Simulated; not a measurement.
# LiBH4 (Ama2): band gap by G0W0 on HSE06

Aim: the quasiparticle gap of LiBH4 (Ama2), starting from HSE06.

Method: HSE06, then G0W0 on it, plane waves, PAW, in the unnamed code.

**1. The starting structure**

It takes space group Ama2 (No. 40, orthorhombic). Conventional cell: a = 6.395 Å, b = 5.632 Å, c = 5.579 Å, α = 90.00°, β = 90.00°, γ = 90.00°. Li has 8 H at 2.04 to 2.24 Å and 4 B at 2.52 to 2.58 Å nearest. B has 4 H at 1.22 to 1.23 Å and 4 Li at 2.52 to 2.58 Å nearest. H has 1 B at 1.23 Å and 3 H at 1.98 to 2.03 Å and 1 Li at 2.09 Å nearest. Nearest to H lie 1 B at 1.22 Å. Nearest to H lie 1 B at 1.22 Å and 4 H at 1.92 to 2.06 Å and 2 Li at 2.04 Å. Farther neighbours are not listed.

The cell and positions are those that the Materials Project relaxed with its own functionals (PBE, PBE+U or r2SCAN), kept fixed. The default PAW set here is soft_2. Its files were made with PBE.

**2. The starting point: HSE06**

HSE06 mixes in a quarter of exact exchange at short range.

This step: DFT, HSE06, plane waves, PAW.

Input file input.yaml:

```yaml
crystal:
  lattice:
    - [6.395167, 0.0, 0.0]
    - [0.0, 2.815843, 2.789496]
    - [0.0, -2.815843, 2.789496]
  atoms:
    - { symbol: Li, position: [0.5, 0.005481, 0.005481] }
    - { symbol: Li, position: [0.0, 0.005481, 0.005481] }
    - { symbol: B, position: [0.75, 0.514749, 0.981264] }
    - { symbol: B, position: [0.25, 0.981264, 0.514749] }
    - { symbol: H, position: [0.594836, 0.52733, 0.163225] }
    - { symbol: H, position: [0.405164, 0.163225, 0.52733] }
    - { symbol: H, position: [0.905164, 0.52733, 0.163225] }
    - { symbol: H, position: [0.094836, 0.163225, 0.52733] }
    - { symbol: H, position: [0.75, 0.738911, 0.773245] }
    - { symbol: H, position: [0.25, 0.773245, 0.738911] }
    - { symbol: H, position: [0.75, 0.256414, 0.810946] }
    - { symbol: H, position: [0.25, 0.810946, 0.256414] }
kpoints:
  mp_grid: { grid: [2, 4, 4] }
  band_path:
    path:
      - [0.0, 0.0, 0.0]
      - [0.0, 0.5, -0.5]
      - [0.0, 0.5046564634, -0.4953435366]
      - [0.0, 0.4953435366, 0.4953435366]
      - [0.5, 0.0, 0.0]
      - [0.5, 0.4953435366, 0.4953435366]
      - [0.5, 0.5046564634, -0.4953435366]
      - [0.5, 0.5, -0.5]
      - [0.0, 0.0, 0.3333333333]
    npoints: 1
hamiltonian:
  xc: hse06
scf:
  occupations: { method: fixed }
  n_extra_bands: 8
output:
  eigenvalues: true
```

Started as:

```
$ dft run input.yaml --threads 3 --pin off --max-ram 64512MiB --backend cuda --events-out ev --progress --plain --runs-dir out --devices 1 --max-vram 24GiB  # rebuilt from the run's record
```

Numbers of over 12 decimals in the logs are rounded to 6 here.

The log of the run:

```text
scf.n_extra_bands = 8 over 10 filled bands (N_el = 20.0): the run solves 18 bands
GPUs: using 1 of 1 available (devices: 1).
Engine: dft, x86_64-unknown-linux-gnu
Pseudopotentials: kind: paw
Pseudopotential: Li, paw, valence charge 3, recommended cutoff 420 eV (normal), Li.paw
Pseudopotential: B, paw, valence charge 3, recommended cutoff 420 eV (normal), B.paw
Pseudopotential: H, paw, valence charge 1, recommended cutoff 420 eV (normal), H.paw
Functional definition: HSE06
  parameter a = 0.25
  parameter omega = 0.11/bohr
  exchange = pbe_x - a*pbe_x_sr(omega) + a*exact_x_sr(omega)
  correlation = pbe_c
davidson cushion auto → on  (no smearing: the cushion is to keep the highest requested band from converging to the state above it; pin scf.eigensolver.cushion to override)
device memory: the entry about to start is reckoned to put 0.7 GiB on a device that reports 64.6 GiB free (of which the cap on the GPU budget leaves the run 24.0 GiB)
GPU FFT provider: cuFFT
GPU libraries: cuBLAS 13.8.2, cuFFT 12.4.0, cuSOLVER 12.3.4
Crystal: 12 atoms, lattice volume = 100.465 Å³
Basis set: ecut = 420 eV, 1981 PW (Γ)
Bands: 18, of which v1, the nominal top of the filled ones, is band 10 counted from 1 (9 counted from 0)
Symmetry: 4 space group operations
Space group: Ama2 (ITA 40), of the structure as read, at distance tolerance 4.6e-5 Å
k-points: 14 of 32 (time reversal used)
Non-local potential: Li, projectors of the file, l = 0: 3, l = 1: 2, l = 2: 1
Non-local potential: B, projectors of the file, l = 0: 2, l = 1: 2, l = 2: 1
Non-local potential: H, projectors of the file, l = 0: 2, l = 1: 1
PAW form: soft (Blöchl's): semilocal exchange-correlation on the pseudo side does not see the compensation charge
PAW frozen core: B, regenerated for the run's functional, and the local potential with it (the file was generated under x = pbe(κ = 0.804, μ = 0.219515), c = pbe(β = 0.066725))
PAW one-centre angular grid: Li, 110 points (default); XC on 96 Gauss nodes
PAW one-centre angular grid: B, 110 points (default); XC on 64 Gauss nodes
PAW one-centre angular grid: H, 110 points (default); XC on 64 Gauss nodes
Initial density: superposition of atomic densities (neutral atoms: chi_scale 0, normalization atom), corrected by the library's trained network
Initial wavefunctions: pseudopotential atomic-orbital guess
GPU buffer pool allocated for 32805 grid points (all kernels)
GPU transforms: local potential and band sums: pruned to the plane-wave sphere, on 45×27×27
Functional: x = pbe(κ = 0.804, μ = 0.219515), c = pbe(β = 0.066725), warm-up for x = pbe(κ = 0.804, μ = 0.219515) + 0.25 (exact − pbe) at short range (hse, ω = 0.207870 Å⁻¹), c = pbe(β = 0.066725); HSE06 as pw.x's `hse` composes it (authors' and Libxc's form: `xc: wpbeh`)
SCF iter   1: F=—  HF=-851.969673 eV  |F-HF|=—  |Δ(HF+E_count)|=         —  Δρ=1.04e-3  dr2=6.99e-4  ethr=1.77e-3  ⟨swp⟩=2.0  Hψ=1986  notcnv=0
preconditioner: auto → none  [insulator: Δε(μ)=5.424 eV  Ē_g=11.498 eV  n_scr=16 (ndim 8)  ℏωp=14.8 eV  f_vac=0.017]
SCF iter   2: F=-851.970536 eV  HF=-851.970297 eV  |F-HF|=2.39e-4  |Δ(HF+E_count)|=   6.24e-4  Δρ=4.85e-4  dr2=1.39e-4  ethr=3.50e-6  ⟨swp⟩=4.1  Hψ=705  notcnv=0  defer=1
SCF 1 stopped early in 2 iterations: F = -851.970536 eV  dr2 = 1.39e-4
  greatest PAW one-centre occupation: 1.000 electrons in one spin orbital (limit 2), on the Li atom at site 1 (counted from 0), in its partial waves of l = 0
device memory: the entry about to start is reckoned to put 1.3 GiB on a device that reports 64.6 GiB free (of which the cap on the GPU budget leaves the run 24.0 GiB)
GPU FFT provider: cuFFT
GPU libraries: cuBLAS 13.8.2, cuFFT 12.4.0, cuSOLVER 12.3.4
Initial density: handed on by an earlier stage of this run
Initial wavefunctions: those handed on with the density
GPU buffer pool allocated for 32805 grid points (all kernels)
GPU transforms: local potential and band sums: pruned to the plane-wave sphere, on 45×27×27
Functional: x = pbe(κ = 0.804, μ = 0.219515) + 0.25 (exact − pbe) at short range (hse, ω = 0.207870 Å⁻¹), c = pbe(β = 0.066725); HSE06 as pw.x's `hse` composes it (authors' and Libxc's form: `xc: wpbeh`)
Exchange kernel: α = 0.2500, screened, ω = 0.2079 Å⁻¹, Wigner–Seitz truncation, v(0) = 1021.4893 eV·Å³, q-mesh 2×4×4, nearest image of the exchange supercell L = 12.79 Å, pair-density grid 30×20×20, without the augmentation charges, whose exchange is taken in its separable form by FFT convolution over the k-point mesh (sized by the pseudopotential files, 45×27×27 at the most), smooth part of the exact exchange by density-matrix convolution in up to 1.66 GiB of GPU memory as planned if the GPU has room (build and FFT work areas not counted)
Frozen-core exchange: fock
SCF iter   1: F=—  HF=-852.732869 eV  |F-HF|=—  |Δ(HF+E_count)|=         —  Δρ=2.45e-3  dr2=3.82e-3  ethr=6.97e-6  ⟨swp⟩=7.2  Hψ=1307  notcnv=0
preconditioner: auto → none  [insulator: Δε(μ)=6.577 eV  Ē_g=13.116 eV  n_scr=16 (ndim 8)  ℏωp=14.8 eV  f_vac=0.016]
SCF iter   2: F=—  HF=-852.731676 eV  |F-HF|=—  |Δ(HF+E_count)|=   1.19e-3  Δρ=1.07e-3  dr2=7.93e-4  ethr=6.97e-6  ⟨swp⟩=3.0  Hψ=749  notcnv=0
SCF iter   3: F=—  HF=-852.734571 eV  |F-HF|=—  |Δ(HF+E_count)|=   2.89e-3  Δρ=4.70e-4  dr2=1.67e-4  ethr=2.66e-6  ⟨swp⟩=3.9  Hψ=809  notcnv=0
iter 4 solved again at ethr=8.14e-9 eV; its pass at ethr=7.97e-7 eV (dr2=1.63e-6 eV) is discarded
SCF iter   4: F=—  HF=-852.734521 eV  |F-HF|=—  |Δ(HF+E_count)|=   5.00e-5  Δρ=4.39e-5  dr2=4.58e-6  ethr=8.14e-9  ⟨swp⟩=4.0  Hψ=1409  notcnv=0
eigensolver tolerance schedule: the retry pair's looser diagonalisation over-reported the residual by 0.12 of it (diagonalisation noise at 0.12 of the residual, at the tolerance the schedule requests for it); recorded, not acted on — ethr = c·dr2/N_el stays at c = 1.0e-1
SCF iter   5: F=-852.734545 eV  HF=-852.734546 eV  |F-HF|=9.02e-7  |Δ(HF+E_count)|=   2.51e-5  Δρ=4.51e-5  dr2=1.81e-6  ethr=7.29e-9  ⟨swp⟩=4.9  Hψ=871  notcnv=0  defer=2
SCF 2 stopped early in 5 iterations: F = -852.734545 eV  dr2 = 1.81e-6
  greatest PAW one-centre occupation: 0.999 electrons in one spin orbital (limit 2), on the Li atom at site 1 (counted from 0), in its partial waves of l = 0
hybrid outer 1: dexx = +3.366e-3 eV, tail = 9.11e-6 eV
GPU FFT provider: cuFFT
GPU libraries: cuBLAS 13.8.2, cuFFT 12.4.0, cuSOLVER 12.3.4
GPU buffer pool allocated for 32805 grid points (all kernels)
GPU transforms: local potential and band sums: pruned to the plane-wave sphere, on 45×27×27
Exchange kernel: α = 0.2500, screened, ω = 0.2079 Å⁻¹, Wigner–Seitz truncation, v(0) = 1021.4893 eV·Å³, q-mesh 2×4×4, nearest image of the exchange supercell L = 12.79 Å, pair-density grid 30×20×20, without the augmentation charges, whose exchange is taken in its separable form by FFT convolution over the k-point mesh (sized by the pseudopotential files, 45×27×27 at the most), smooth part of the exact exchange by density-matrix convolution in up to 1.66 GiB of GPU memory as planned if the GPU has room (build and FFT work areas not counted)
Frozen-core exchange: fock
SCF iter   1: F=—  HF=-852.734629 eV  |F-HF|=—  |Δ(HF+E_count)|=         —  Δρ=1.78e-5  dr2=3.19e-7  ethr=2.28e-7  ⟨swp⟩=2.4  Hψ=567  notcnv=0
preconditioner: auto → none  [insulator: Δε(μ)=6.606 eV  Ē_g=13.131 eV  n_scr=16 (ndim 8)  ℏωp=14.8 eV  f_vac=0.017]
iter 2 solved again at ethr=1.34e-10 eV; its pass at ethr=1.56e-9 eV (dr2=2.67e-8 eV) is discarded
SCF iter   2: F=-852.734629 eV  HF=-852.734629 eV  |F-HF|=8.17e-10  |Δ(HF+E_count)|=   4.51e-8  Δρ=7.16e-6  dr2=3.27e-8  ethr=1.34e-10  ⟨swp⟩=2.1  Hψ=1427  notcnv=0
SCF 3 converged in 2 iterations: F = -852.734629 eV  dr2 = 3.27e-8
hybrid outer 2: dexx = +5.470e-8 eV, tail = 7.29e-8 eV, Δε = 6.62e-4 eV (about 8.22e-5 eV left of the loop's levels)
device memory: the entry about to start is reckoned to put 0.4 GiB on a device that reports 64.6 GiB free (of which the cap on the GPU budget leaves the run 24.0 GiB)
NSCF: frozen V_eff on 9 k-points, pencils in batches of 32, up to order 80
hybrid SCF converged: 2 outer / 7 inner (+2 warm-up), last move |dexx| = 5.47e-8 eV, tail = 7.29e-8 eV
Stability not checked: this state was not tested for a lower state beside it, because the functional holds exact exchange (a hybrid, or Hartree-Fock), whose exchange loop this test does not read (fock_operator; see scf.lower_state_search)
Free energy (F): -852.734629 eV
Frozen-core exchange: fock
Harris-Foulkes:  -852.734629 eV  (|F-HF|=8.17e-10)
Internal energy: -852.734629 eV  (E = F + TS)
E sigma→0 (E₀):  -852.734629 eV
Fermi energy:    -2.994390 eV
--- Per-component energies (eV) ---
  E_band       = -288.104728
  E_kinetic    = 254.989383
  E_local      = -568.043364  (includes V_loc(G=0)·N_el)
  E_nonlocal   = -31.472464
  E_hartree    = 162.571313
  E_xc         = -130.295458
  E_vxc        = -160.763969  (∫ρ·V_xc dr)
  E_exx        = -48.592477  (= α·E_x^exact, valence–valence)
  E_paw        = -185.290572  (= ΣΔE_a)
  E_vpaw       = -10.762470  (= ΣTr[D̂ρ^β])
  E_aug_tail   = -0.010341  (compensation charges beyond the density's cutoff)
  E_ewald      = -306.565537
  E_core_change = -0.025113  (= ΣΔE_core)
  E_smearing   = -0.000000  (= −TS)
  E_closure    = -0.000000  (closes the sum)
  Σ components = -852.734629   (vs F -852.734629, Δ=-1.14e-13)
--- Band table (eV; the first three rows and the last of 14) ---
  k-point 0: bands = [... 6 lower, -3.8836, -3.2486, -3.1614, -3.0779, 4.5694, 5.6469, 6.9194, 7.1793, ... 4 higher]
  k-point 1: bands = [... 6 lower, -4.1886, -3.5274, -3.5071, -2.9944, 5.1987, 6.3935, 6.8516, 7.5671, ... 4 higher]
  k-point 2: bands = [... 6 lower, -4.6742, -3.9929, -3.3113, -3.0020, 6.0099, 6.6687, 6.7924, 6.9906, ... 4 higher]
  k-point 13: bands = [... 6 lower, -4.5846, -4.5846, -3.9840, -3.9840, 4.4408, 4.4408, 7.1218, 7.1218, ... 4 higher]
```

It took 12 s on 1 × NVIDIA H100 80GB HBM3 (shared by 3 runs) with 3 threads of AMD EPYC 7R13 (Zen 3), shared host; peak memory 1.2 GiB; 18 s of CPU time.

In the SCF lines HF is the Harris–Foulkes energy and dr2 the Hartree energy of the density residual, in eV; the loop may stop once dr2 is under the threshold and the program's other checks hold. Hψ counts applications of the Hamiltonian.

This step gave:

| Item | Value |
| --- | --- |
| gap | 6.597 eV |
| valence top at | k = (0.000, 0.000, 0.333) |
| conduction bottom at | Y |
| least direct gap | 7.471 eV |
| exact-exchange fraction | 0.25 |

Over mesh and listed points the gap is 6.597 eV, from k = (0.000, 0.000, 0.333) to k = (0.000, 0.500, -0.500). The least direct gap found is 7.471 eV, at k = (0.000, 0.500, -0.500). On the 2×4×4 mesh alone the same run gives 6.607 eV, so that mesh misses an edge of HSE06: 6.607 − 6.597 = +0.010 eV.

(Continued in part 2 of 2.)

[Paths, hosts, dates, memory and timing lines, banners, echoed tables and standing remarks are left out of the program output.]

[Logs are printed without paths, hosts, clocks, repeated set-up lines and the standing remarks that a program may print on its own settings, such as how far it seeks lower states.]

[Runs of the session that timed out or met a known fault of the program may be left out.]

[Cells called generated may have been cut or substituted from an entry of the Crystallography Open Database or the Materials Project.]

[Hosts, paths, dates, database ids (printed as entryN), source tags and the programs' standing remarks are cut or masked in the printed files.]

[Where an RPA ε∞ is given, it is that of the G0W0 mesh and is not shown converged in it. Names of k-points follow the symmetry that the program found, which can be lower than the space group named. Band edges on a path are those of the sampled points; other points can move an edge, and change direct to indirect where valleys lie close.]

[Hybrid gaps are those of their k-mesh and are not shown converged in it.]
